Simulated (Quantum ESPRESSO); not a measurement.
## BP: electronic free energy of the static lattice less the lowest against volume, fitted and tested on a withheld row

System: BP, 1 B and 1 P in the cell, space group F-43m. From the study “BP (F-43m): mode Grüneisen parameters from a pressure series”.

Method: DFT LDA, scalar-relativistic, plane waves, PseudoDojo norm-conserving pseudopotentials (Quantum ESPRESSO 7.5). Settings shared by all rows: cutoff 84 Ry, 12×12×12 k-mesh, fixed occupations, SCF threshold 1.00e-12 Ry.

Each row is one run; the cell is scaled evenly and the fractional positions agree within 0.0002.

Computed values, one withheld (times on 4 MPI ranks of Arm Neoverse V1, shared host):

| volume (Å³/atom) | electronic free energy of the static lattice less the lowest (meV/atom) | time |
| --- | --- | --- |
| 10.261 | 59.83 | 6.1 s |
| 10.434 | 40.34 | 5.6 s |
| 10.622 | 23.99 | 5.6 s |
| 10.825 | ? | 5.8 s |
| 11.047 | 3.02 | 5.8 s |
| 11.293 | 0.00 | 5.6 s |
| 11.566 | 3.46 | 5.6 s |

**Question.** Choose a law, fit it, and give the withheld electronic free energy of the static lattice less the lowest (volume = 10.825 Å³/atom).

**Law.** Energy against volume follows the Birch–Murnaghan form, which is a polynomial in the Eulerian strain: third order, a cubic in t = (V/10.825)^(−2/3) − 1. In symbols, E = c0 + c1 t + c2 t² + c3 t³, with electronic free energy of the static lattice less the lowest in meV/atom.

**Fit.** Least squares on 6 rows gives c0 = 11.3158, c1 = 811.637, c2 = 14498 and c3 = -1954.94.

| volume (Å³/atom) | t | computed | fit | computed − fit |
| --- | --- | --- | --- | --- |
| 10.261 | 0.036316 | 59.83 | 59.818 | 0.012 |
| 10.434 | 0.024829 | 40.34 | 40.376 | -0.036 |
| 10.622 | 0.012701 | 23.99 | 23.959 | 0.031 |
| 11.047 | -0.013443 | 3.02 | 3.030 | -0.010 |
| 11.293 | -0.027822 | 0.00 | -0.001 | 0.001 |
| 11.566 | -0.043181 | 3.46 | 3.459 | 0.001 |

The slope vanishes at t = -0.02783, so the minimum lies at V = 10.825 × (1 + t)^(−3/2) = 11.29 Å³/atom. There B = V d²E/dV² = (4/9)(1 + t)² (d²E/dt²) / V = 175 GPa.

**Prediction.** At volume = 10.825 Å³/atom, t = 0, so the law predicts 11.316 meV/atom. The computed value is 11.31 meV/atom, within one unit of its last digit of the prediction. The row lies between fitted rows, so this is an interpolation. The miss is of the size of the rounding of the printed values.

[Hosts, paths, dates, database ids (printed as entryN), source tags and the programs' standing remarks are cut or masked in the printed files.]
